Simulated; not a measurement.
## The vacancy V_O in TiO2 (Pbcn) at charge +1

One charge state (+1) of a vacancy in TiO2 (Pbcn), run in a cell of 96 host atoms with 1 O taken out.

Method: plane-wave PAW DFT, r2SCAN and PBEsol; relaxation and single points of a defect supercell at fixed charge in a uniform background.

### Step 1. The structure

The cell holds 95 atoms: 32 Ti and 63 O. Its edges and angles: a = 9.092 Å, b = 11.028 Å, c = 9.789 Å, α = 90.0°, β = 90.0°, γ = 90.0°. It derives from TiO2 (space group Pbcn). Nearest the centre at fractional (0.386, 0.559, 0.540): Ti39 at 1.87 Å, Ti75 at 1.95 Å, Ti61 at 2.10 Å, O53 at 2.58 Å, O93 at 2.66 Å, O17 at 2.76 Å, O41 at 2.76 Å, O19 at 2.77 Å. The cell carries charge +1.

The host's dielectric constants go in as inputs: (8.12, 6.56, 7.66) for the electrons alone, (96.87, 32.60, 88.33) with the ions, computed on the host (DFPT, PBEsol, on the r2SCAN cell), and a cell off the functional's own equilibrium shifts the ionic part.

The cell's shortest repeat is 9.1 Å.

Spin is on, and the cell's moment is fixed at 1 μB.

### Step 2. Relaxation, r2SCAN

Each atom starts 0.05 Å or so off its site in a random direction. Forces are taken at one point at (¼, ¼, ¼). The cell holds 1 electron fewer than the neutral one, with a uniform background that keeps it neutral on the whole. The electron count is odd, so at least one spin is unpaired; this run locks the moment at 1 μB.

Input file qp1_M1.relax/input.yaml:

```yaml
crystal:
  lattice:
    - [4.54609618, 0.0, 0.0]
    - [0.0, 5.5138361, 0.0]
    - [0.0, 0.0, 4.89463468]
  atoms:
    - { symbol: Ti, position: [0.5, 0.67581836, 0.75] }
    - { symbol: Ti, position: [0.0, 0.82418164, 0.25] }
    - { symbol: Ti, position: [0.5, 0.32418164, 0.25] }
    - { symbol: Ti, position: [0.0, 0.17581836, 0.75] }
    - { symbol: O, position: [0.72887088, 0.61816112, 0.08083329] }
    - { symbol: O, position: [0.22887088, 0.88183888, 0.91916671] }
    - { symbol: O, position: [0.77112912, 0.88183888, 0.58083329] }
    - { symbol: O, position: [0.27112912, 0.61816112, 0.41916671] }
    - { symbol: O, position: [0.72887088, 0.38183888, 0.58083329] }
    - { symbol: O, position: [0.22887088, 0.11816112, 0.41916671] }
    - { symbol: O, position: [0.77112912, 0.11816112, 0.08083329] }
    - { symbol: O, position: [0.27112912, 0.38183888, 0.91916671] }
  supercell: [2, 2, 2]
  defects: [{ vacancy: 46 }]
total_charge: 1
basis:
  ecutwfc: 500
  xc_grid: 2
hamiltonian:
  xc: r2scan
  pseudopotentials: { kind: paw, paw: { folder: soft_1 } }
kpoints:
  mp_grid: { grid: [1, 1, 1], shift: [0.25, 0.25, 0.25] }
magnetization:
  spin_polarized: true
  initial_magnetization: 1
  spin_locking: { lock_magnetization: hard }
scf:
  occupations: { method: fixed }
  max_iter: 100
output:
  forces: true
  charged_corrections: { epsilon: [8.12, 6.56, 7.66], static_epsilon: [96.87, 32.6, 88.33] }
relax:
  f_tol: 0.02
  max_steps: 80
  random_displacement: { amplitude: 0.05, seed: 3491 }
checkpoint:
  write: "../qp1_M1.relax.run"
  compress: false
  write_wavefunctions: true
  write_every: 100000
```

On the command line:

```
> dft run input.yaml --threads 8 --pin off --max-ram 15073MiB --backend cpu --events-out ev --progress --plain --runs-dir out
```

Numbers of over 12 decimals in the logs are rounded to 6 here.

Log:

```text
[... repeated set-up lines and file paths are left out, and long positions are rounded to six places ...]
Warning: This run holds its total moment fixed (magnetization.spin_locking.lock_magnetization: hard) and mixes its density by anderson or broyden (scf.mixing.algorithm, typed or taken by auto). [...]
Engine: dft, aarch64-unknown-linux-gnu
Pseudopotentials: kind: paw
Pseudopotential: Ti, paw, valence charge 12, recommended cutoff 500 eV (meta_gga), soft_1/Ti.paw
Pseudopotential: O, paw, valence charge 6, recommended cutoff 500 eV (meta_gga), soft_1/O.paw
Functional definition: r2SCAN
  parameter k0 = 0.174
  parameter k1 = 0.065
  parameter a1 = 4.9479
  exchange = r2scan_x(k0 = k0, k1 = k1, a1 = a1)
  correlation = r2scan_c
Crystal: 95 atoms, lattice volume = 981.528 Å³
Basis set: ecut = 500 eV, 24899 PW (Γ), exchange–correlation on 144×162×144 points (8 copies of the dense FFT grid, shifted against one another)
Bands: 476, of which v1, the nominal top of the filled ones, is band 381 counted from 1 (380 counted from 0)
Symmetry: 1 space group operations
k-points: 1
Non-local potential: Ti, projectors of the file, l = 0: 3, l = 1: 2, l = 2: 3, l = 3: 1
Non-local potential: O, projectors of the file, l = 0: 2, l = 1: 2, l = 2: 1
PAW form: soft (Blöchl's): semilocal exchange-correlation on the pseudo side does not see the compensation charge
PAW frozen core: Ti, regenerated for the run's functional (the file was generated under x = pbe(κ = 0.804, μ = 0.219515), c = pbe(β = 0.066725))
PAW frozen core: O, regenerated for the run's functional (the file was generated under x = pbe(κ = 0.804, μ = 0.219515), c = pbe(β = 0.066725))
PAW one-centre angular grid: Ti, 590 points (default); XC on 160 Gauss nodes
PAW one-centre angular grid: O, 302 points (default); XC on 160 Gauss nodes
Initial density: superposition of atomic densities (chi_scale 0.1, normalization cell, long waves kept (reshape's long-wave potential 0.25 eV rms))
Starting moments: Σ|m| = 1 μB on 95 of 95 sites
Initial wavefunctions: pseudopotential atomic-orbital guess
Functional: x = r2scan, c = r2scan; τ floored in thin density (d = 2e-4 eV/Å³)
SCF iter   1: F=—  HF=-116115.758654 eV  |F-HF|=—  |Δ(HF+E_count)|=         —  Δρ=4.02e-2 (↑3.96e-2 ↓4.02e-2)  dr2=6.17e1  dr2_τ=2.65e0  dr2_m=1.06e-1  M=1.000 μB ∫|m|=1.079 μB  β_m=1.20  ethr=3.10e-3  ⟨swp⟩=4.0  Hψ=2590  notcnv=0  defer=178
preconditioner: auto → Resta (q_TF=auto, 2.615 Å⁻¹)  ε∞=7.2  [insulator: Δε(μ)=0.837 eV  Ē_g=10.712 eV  n_scr=282 (ndim 8)  ℏωp=26.6 eV  f_vac=0.000  ε∞_Penn≈7.2]
spin=Collinear: Resta preconditioning applied to the charge; magnetization (m = ρ↑ − ρ↓) channel mixes plain (no charge-response kernel on spin).
SCF iter   2: F=—  HF=-116115.151045 eV  |F-HF|=—  |Δ(HF+E_count)|=   6.08e-1  Δρ=2.22e-2 (↑2.22e-2 ↓2.22e-2)  dr2=1.65e1  dr2_τ=2.97e-1  dr2_m=3.73e-3  M=1.000 μB ∫|m|=1.115 μB  β_m=1.20  ethr=3.10e-3  ⟨swp⟩=2.5  Hψ=1531  notcnv=0  defer=182  κ⁻¹=1.0e0(r=1)
SCF iter   3: F=—  HF=-116117.500722 eV  |F-HF|=—  |Δ(HF+E_count)|=    2.35e0  Δρ=1.49e-2 (↑1.48e-2 ↓1.49e-2)  dr2=6.15e0  dr2_τ=9.38e-2  dr2_m=8.32e-4  M=1.000 μB ∫|m|=1.238 μB  β_m=1.20  ethr=2.17e-3  ⟨swp⟩=2.5  Hψ=1158  notcnv=0  defer=183  κ⁻¹=5.5e-2(r=2)
SCF iter   4: F=—  HF=-116118.457528 eV  |F-HF|=—  |Δ(HF+E_count)|=   9.57e-1  Δρ=7.05e-3 (↑7.05e-3 ↓6.76e-3)  dr2=1.35e0  dr2_τ=2.22e-2  dr2_m=1.70e-3  M=1.000 μB ∫|m|=1.179 μB  β_m=1.20  ethr=8.08e-4  ⟨swp⟩=3.5  Hψ=1288  notcnv=0  defer=187  κ⁻¹=1.9e-2(r=3)
SCF iter   5: F=—  HF=-116118.613613 eV  |F-HF|=—  |Δ(HF+E_count)|=   1.56e-1  Δρ=2.61e-3 (↑2.46e-3 ↓2.61e-3)  dr2=1.56e-1  dr2_τ=3.74e-3  dr2_m=3.01e-4  M=1.000 μB ∫|m|=1.144 μB  β_m=1.20  ethr=1.77e-4  ⟨swp⟩=2.5  Hψ=1409  notcnv=0  defer=185  κ⁻¹=1.6e-3(r=4)
SCF iter   6: F=—  HF=-116118.655535 eV  |F-HF|=—  |Δ(HF+E_count)|=   4.19e-2  Δρ=1.19e-3 (↑1.19e-3 ↓1.12e-3)  dr2=3.51e-2  dr2_τ=8.35e-4  dr2_m=3.15e-4  M=1.000 μB ∫|m|=1.142 μB  β_m=1.20  ethr=2.05e-5  ⟨swp⟩=4.5  Hψ=1543  notcnv=0  defer=187  κ⁻¹=3.8e-4(r=5)
SCF iter   7: F=—  HF=-116118.667786 eV  |F-HF|=—  |Δ(HF+E_count)|=   1.23e-2  Δρ=6.29e-4 (↑6.25e-4 ↓6.29e-4)  dr2=1.06e-2  dr2_τ=2.12e-4  dr2_m=3.91e-5  M=1.000 μB ∫|m|=1.133 μB  β_m=1.20  ethr=4.61e-6  ⟨swp⟩=3.5  Hψ=1527  notcnv=0  defer=187  κ⁻¹=1.2e-4(r=6)
SCF iter   8: F=—  HF=-116118.670334 eV  |F-HF|=—  |Δ(HF+E_count)|=   2.55e-3  Δρ=3.17e-4 (↑3.17e-4 ↓2.90e-4)  dr2=2.24e-3  dr2_τ=4.36e-5  dr2_m=1.10e-5  M=1.000 μB ∫|m|=1.133 μB  β_m=1.20  ethr=1.40e-6  ⟨swp⟩=2.5  Hψ=1507  notcnv=0  defer=187  κ⁻¹=1.8e-5(r=7)
SCF iter   9: F=—  HF=-116118.672434 eV  |F-HF|=—  |Δ(HF+E_count)|=   2.10e-3  Δρ=1.38e-4 (↑1.31e-4 ↓1.38e-4)  dr2=4.53e-4  dr2_τ=1.02e-5  dr2_m=2.92e-6  M=1.000 μB ∫|m|=1.131 μB  β_m=1.20  ethr=2.95e-7  ⟨swp⟩=2.5  Hψ=1508  notcnv=0  defer=187  κ⁻¹=7.6e-6(r=8)
SCF iter  10: F=—  HF=-116118.672551 eV  |F-HF|=—  |Δ(HF+E_count)|=   1.17e-4  Δρ=6.78e-5 (↑6.78e-5 ↓6.67e-5)  dr2=9.23e-5  dr2_τ=2.72e-6  dr2_m=6.84e-7  M=1.000 μB ∫|m|=1.131 μB  β_m=1.20  ethr=5.96e-8  ⟨swp⟩=2.5  Hψ=1313  notcnv=0  defer=187  κ⁻¹=8.7e-6(r=8)
SCF iter  11: F=—  HF=-116118.672598 eV  |F-HF|=—  |Δ(HF+E_count)|=   4.68e-5  Δρ=3.69e-5 (↑3.58e-5 ↓3.69e-5)  dr2=2.54e-5  dr2_τ=7.49e-7  dr2_m=1.00e-7  M=1.000 μB ∫|m|=1.131 μB  β_m=1.20  ethr=1.21e-8  ⟨swp⟩=2.5  Hψ=1535  notcnv=0  defer=187  κ⁻¹=4.2e-6(r=8)
SCF iter  12: F=-116118.672612 eV  HF=-116118.672611 eV  |F-HF|=1.61e-6  |Δ(HF+E_count)|=   1.26e-5  Δρ=1.69e-5 (↑1.69e-5 ↓1.68e-5)  dr2=6.50e-6  dr2_τ=1.45e-7  dr2_m=3.60e-8  M=1.000 μB ∫|m|=1.131 μB  ethr=1.31e-9  ⟨swp⟩=3.0  Hψ=2453  notcnv=0
SCF 1 converged in 12 iterations: F = -116118.672612 eV  dr2 = 6.50e-6
  greatest PAW one-centre occupation: 1.000 electrons in one spin orbital (limit 2), on the Ti atom at site 27 (counted from 0), in its partial waves of l = 0
relax step   1: F+E_penalty+E_count = -116118.67261216 eV  Δ(F+E_penalty+E_count) = +0.000e0 eV  max|allowed force component| = 3.032e0 eV/Å  Δτ_max = 0.0000 Å  (12 SCF iters, dr2 threshold 1.00e-5 eV, accepted)
[... the SCF cycles and remarks between the steps are left out from here to the last step ...]
relax step   2: F+E_penalty+E_count = -116120.99387326 eV  Δ(F+E_penalty+E_count) = -2.321e0 eV  max|allowed force component| = 1.027e0 eV/Å  Δτ_max = 0.1892 Å  (9 SCF iters, dr2 threshold 1.00e-4 eV, accepted)
relax step   3: F+E_penalty+E_count = -116121.64727013 eV  Δ(F+E_penalty+E_count) = -6.534e-1 eV  max|allowed force component| = 2.758e-1 eV/Å  Δτ_max = 0.1700 Å  (9 SCF iters, dr2 threshold 6.59e-5 eV, accepted)
[...]
SCF iter   3: F=—  HF=-116121.718416 eV  |F-HF|=—  |Δ(HF+E_count)|=   9.14e-6  Δρ=3.69e-5 (↑3.57e-5 ↓3.69e-5)  dr2=4.12e-5  dr2_τ=6.32e-7  dr2_m=2.22e-7  M=1.000 μB ∫|m|=1.178 μB  β_m=1.20  ethr=1.48e-8  ⟨swp⟩=2.0  Hψ=1247  notcnv=0  defer=152  κ⁻¹=4.7e-2(r=2)
SCF iter   4: F=—  HF=-116121.720187 eV  |F-HF|=—  |Δ(HF+E_count)|=   1.77e-3  Δρ=1.76e-5 (↑1.72e-5 ↓1.76e-5)  dr2=1.02e-5  dr2_τ=1.46e-7  dr2_m=1.92e-8  M=1.000 μB ∫|m|=1.178 μB  β_m=1.20  ethr=5.42e-9  ⟨swp⟩=2.5  Hψ=1496  notcnv=0  defer=152  κ⁻¹=4.8e-3(r=3)
SCF iter   5: F=—  HF=-116121.720187 eV  |F-HF|=—  |Δ(HF+E_count)|=   4.02e-7  Δρ=1.06e-5 (↑1.06e-5 ↓7.26e-6)  dr2=2.61e-6  dr2_τ=6.10e-8  dr2_m=2.08e-7  M=1.000 μB ∫|m|=1.178 μB  β_m=1.20  ethr=1.34e-9  ⟨swp⟩=2.5  Hψ=1496  notcnv=0  defer=152  κ⁻¹=2.1e-3(r=4)
SCF iter   6: F=—  HF=-116121.720187 eV  |F-HF|=—  |Δ(HF+E_count)|=   1.29e-7  Δρ=5.19e-6 (↑5.19e-6 ↓4.51e-6)  dr2=7.27e-7  dr2_τ=1.18e-8  dr2_m=1.00e-8  M=1.000 μB ∫|m|=1.178 μB  β_m=1.20  ethr=3.43e-10  ⟨swp⟩=2.5  Hψ=1500  notcnv=0  defer=152  κ⁻¹=3.1e-4(r=5)
SCF iter   7: F=—  HF=-116121.720187 eV  |F-HF|=—  |Δ(HF+E_count)|=   7.92e-8  Δρ=2.73e-6 (↑2.66e-6 ↓2.73e-6)  dr2=1.72e-7  dr2_τ=3.94e-9  dr2_m=2.26e-9  M=1.000 μB ∫|m|=1.178 μB  β_m=1.20  ethr=9.55e-11  ⟨swp⟩=2.5  Hψ=1499  notcnv=0  defer=152  κ⁻¹=1.1e-4(r=6)
SCF iter   8: F=-116121.720187 eV  HF=-116121.720187 eV  |F-HF|=1.29e-8  |Δ(HF+E_count)|=   5.43e-8  Δρ=1.45e-6 (↑1.45e-6 ↓1.41e-6)  dr2=4.71e-8  dr2_τ=1.11e-9  dr2_m=4.46e-10  M=1.000 μB ∫|m|=1.178 μB  ethr=1.31e-11  ⟨swp⟩=4.5  Hψ=2423  notcnv=0
SCF 11 converged in 8 iterations: F = -116121.720187 eV  dr2 = 4.71e-8
relax step  11: F+E_penalty+E_count = -116121.72018707 eV  Δ(F+E_penalty+E_count) = -4.809e-5 eV  max|allowed force component| = 1.372e-2 eV/Å  Δτ_max = 0.0031 Å  (8 SCF iters, accepted)
NSCF: frozen V_eff on 1 k-points
the band table was solved once a step of the walk had ended and its energy, with any forces and stress, was formed, with the checks that follow a solve (3540 applications of the Hamiltonian). They found nothing against the state; [...]
iter 1 solved again at ethr=6.22e-12 eV; its pass at ethr=3.10e-3 eV (dr2=4.73e-8 eV) is discarded
SCF iter   1: F=—  HF=-116121.720187 eV  |F-HF|=—  |Δ(HF+E_count)|=         —  Δρ=1.46e-6 (↑1.46e-6 ↓1.41e-6)  dr2=4.73e-8  dr2_τ=1.11e-9  dr2_m=4.47e-10  M=1.000 μB ∫|m|=1.178 μB  β_m=1.20  ethr=6.22e-12  ⟨swp⟩=1.0  Hψ=2646  notcnv=0
SCF iter   2: F=-116121.720187 eV  HF=-116121.720187 eV  |F-HF|=9.82e-9  |Δ(HF+E_count)|=   8.15e-9  Δρ=1.05e-6 (↑1.04e-6 ↓1.05e-6)  dr2=2.75e-8  dr2_τ=5.73e-10  dr2_m=8.47e-12  M=1.000 μB ∫|m|=1.178 μB  ethr=6.21e-12  ⟨swp⟩=2.5  Hψ=1707  notcnv=0
SCF 12 converged in 2 iterations: F = -116121.720187 eV  dr2 = 2.75e-8
NSCF: frozen V_eff on 1 k-points
the band table was solved once a step of the walk had ended and its energy, with any forces and stress, was formed, with the checks that follow a solve (2626 applications of the Hamiltonian). They found nothing against the state; [...]
SCF converged after 2 iterations
Stability not checked: this state was not tested for a lower state beside it, because the mixer in use, unlike msr1, does not test its closes by its own steps (another_mixer; see scf.mixing.algorithm and scf.lower_state_search)
Magnetization: 1.0000 μB (381.0000 up, 380.0000 down)
Absolute magnetization: 1.1781 μB (∫|ρ↑−ρ↓|, with the PAW one-centre terms)
Spin contamination: 0.0038 ħ² per cell (⟨S²⟩ above its minimum at these occupations)
Per-site moments (μB) at R_I (Å): [(0.021096, 0.768206), (0.010323, 0.762601), (0.00266479, 0.770853), [... 92 left out ...]
Free energy (F): -116121.720187 eV
Harris-Foulkes:  -116121.720187 eV  (|F-HF|=9.82e-9)
Internal energy: -116121.720187 eV  (E = F + TS)
E sigma→0 (E₀):  -116121.720187 eV
Fermi energy:    11.228532 (↑ 11.228532, ↓ 8.371570) eV
--- Per-component energies (eV) ---
  E_band       = -6903.639474
  E_kinetic    = 19616.398130
  E_local      = -50023.326504  (includes V_loc(G=0)·N_el)
  E_nonlocal   = 5038.433196
  E_hartree    = 18892.300389
  E_xc         = -8108.455794
  E_vxc        = -11651.049800  (∫ρ·V_xc dr)
  E_paw        = -43904.577832  (= ΣΔE_a)
  E_vpaw       = -8414.406375  (= ΣTr[D̂ρ^β])
  E_aug_tail   = 0.016359  (compensation charges beyond the density's cutoff)
  E_vtau       = 745.693604  (kinetic-family band-sum trace: ∫τ·v_τ [+ j·A + Jᵃ·Aᵃ] dr)
  E_ewald      = -57622.385237
  E_core_change = -10.122895  (= ΣΔE_core)
  E_smearing   = -0.000000  (= −TS)
  E_closure    = -0.000000  (closes the sum)
  E_deformation_potential = 19.044466  (in the stress; not in F)
  Σ components = -116121.720187   (vs F -116121.720187, Δ=0.00e0)
--- Forces (eV/Å), atoms counted from 1 ---
  atom   1  Ti    -0.00078968    -0.00016504     0.00050693
  atom   2  Ti    -0.00329554     0.00073090    -0.00261434
  [... 4 atoms left out ...]
  atom   7  O     -0.00241568    -0.00192629    -0.00242357
  [... 9 atoms left out ...]
  atom  17  O     -0.00022409    -0.00250066     0.00072905
  [... 1 atom left out ...]
  atom  19  O      0.00071821     0.00074157    -0.00096375
  [... 16 atoms left out ...]
  atom  36  O      0.00082885     0.00152076     0.00003971
  [... 2 atoms left out ...]
  atom  39  Ti     0.00201720    -0.00207198    -0.00651558
  [... 1 atom left out ...]
  atom  41  O     -0.00263278     0.00137146    -0.00020760
  [... 11 atoms left out ...]
  atom  53  O     -0.00231901     0.00235298    -0.00321507
  [... 7 atoms left out ...]
  atom  61  Ti     0.00093612    -0.00429197     0.00309854
  [... 13 atoms left out ...]
  atom  75  Ti    -0.00503196     0.00677265     0.01375729
  [... 17 atoms left out ...]
  atom  93  O      0.00013352    -0.00121881     0.00096424
  [... 2 atoms left out ...]
  max |Σ_I F_I| component: 1.60e-3 eV/Å
--- Charged-cell corrections in eV (Makov–Payne, q = +1.000 e, ε = [96.870, 32.600, 88.330]) ---
  F (periodic)     = -116121.720187  (uncorrected; the corrections below are reported, never added to it)
  E_corr1          = +0.025420  (monopole, q²α_M/2ε̄L, of the cell on which ε is isotropic)
  F Makov-Payne    = -116121.694767  (F + E_corr1; no measured alignment; for a localised charge, not one spread in a band: unchecked)
  no potential alignment in this run, which stands beside a crystal: run the host's input off dft write-host-input, and read the two finished runs by dft place-levels (neither reads a slab, a wire or a sheet, whose cell leaves a vacuum)
--- Band table (eV) ---
  k-point 0 ↑: bands = ["-50.1560", "-50.1029", "-50.1007", "-50.0950", [... 468 left out ...] "13.4311", "13.4865", "13.5408", "13.6030"]
  k-point 0 ↓: bands = ["-50.1504", "-50.0997", "-50.0938", "-50.0807", [... 468 left out ...] "13.4951", "13.5337", "13.5909", "13.6412"]
--- Relaxed structure (11 steps of the walk, 10 accepted, 0 SCFs on fresh bases) ---
  F+E_penalty+E_count = -116121.72018707 eV   max|allowed force component| = 1.372e-2 eV/Å
  atoms:
    - { symbol: Ti, position: [0.253965, 0.340347, 0.375771] }
    - { symbol: Ti, position: [0.003779, 0.411516, 0.126329] }
    [... 4 atoms left out ...]
    - { symbol: O, position: [0.385956, 0.443061, 0.287598] }
    [... 9 atoms left out ...]
    - { symbol: O, position: [0.365351, 0.311926, 0.539538] }
    [... 1 atom left out ...]
    - { symbol: O, position: [0.383560, 0.442662, 0.782226] }
    [... 16 atoms left out ...]
    - { symbol: O, position: [0.137822, 0.687533, 0.461177] }
    [... 2 atoms left out ...]
    - { symbol: Ti, position: [0.224174, 0.687952, 0.638733] }
    [... 1 atom left out ...]
    - { symbol: O, position: [0.365096, 0.802748, 0.541133] }
    [... 11 atoms left out ...]
    - { symbol: O, position: [0.610264, 0.442699, 0.459114] }
    [... 7 atoms left out ...]
    - { symbol: Ti, position: [0.510318, 0.403113, 0.628495] }
    [... 13 atoms left out ...]
    - { symbol: Ti, position: [0.512956, 0.589112, 0.359514] }
    [... 17 atoms left out ...]
    - { symbol: O, position: [0.604865, 0.558467, 0.700089] }
    [... 2 atoms left out ...]
```

It took 10 min on 8 threads of Arm Neoverse V2, shared host; peak memory 6.8 GiB; 78 min of CPU time.

Relaxation path:

| step | energy less that of the first step (eV) | largest force component (eV/Å) |
| --- | --- | --- |
| 1 | 0.0000 | 3.0318 |
| 2 | -2.3213 | 1.0270 |
| 3 | -2.9747 | 0.2758 |
| 4 | -3.0249 | 0.2339 |
| 5 | -3.0359 | 0.1602 |
| 6 | -3.0360 | 0.1989 |
| 7 | -3.0433 | 0.0665 |
| 8 | -3.0430 | 0.0555 |
| 9 | -3.0473 | 0.0278 |
| 10 | -3.0475 | 0.0229 |
| 11 | -3.0476 | 0.0137 |

Relaxation step 8 was tried and not accepted.

The atoms that moved most (Å, from the sites as typed, ahead of the random displacement, the mean shift of all atoms taken out):

| atom | dx | dy | dz | length |
| --- | --- | --- | --- | --- |
| Ti39 | -0.238 | 0.284 | 0.138 | 0.395 |
| Ti75 | 0.115 | 0.012 | -0.148 | 0.188 |
| Ti38 | -0.098 | 0.108 | -0.049 | 0.154 |
| Ti61 | 0.091 | -0.101 | 0.038 | 0.141 |
| O93 | -0.090 | -0.008 | -0.089 | 0.127 |
| Ti37 | 0.047 | 0.033 | 0.110 | 0.124 |
| O44 | -0.065 | 0.045 | 0.053 | 0.095 |
| O81 | 0.050 | -0.031 | -0.074 | 0.095 |

The largest force component ends at 0.0137 eV/Å, within the tolerance of 0.02 eV/Å. The energy fell by 3.05 eV, counted from the randomly displaced start.

Neighbours of the ideal centre at the end:

| atom | distance (Å) |
| --- | --- |
| Ti75 | 2.142 |
| Ti61 | 2.233 |
| Ti39 | 2.258 |
| O93 | 2.534 |
| O53 | 2.541 |
| O19 | 2.693 |
| O41 | 2.694 |
| O17 | 2.732 |
| O36 | 2.772 |
| O7 | 2.786 |

[end of part 1 of 3]

[Logs are printed without paths, hosts, clocks, repeated set-up lines and the standing remarks that a program may print on its own settings, such as how far it seeks lower states.]

[Hosts, paths, dates, database ids (printed as entryN), source tags and the programs' standing remarks are cut or masked in the printed files.]

[A defect's name tells the site on which it was built; relaxed atoms can leave that site.]

[For some hosts the program warned that the k-mesh of the response run may be too coarse for force constants and the static dielectric constant; such warnings are not shown here.]
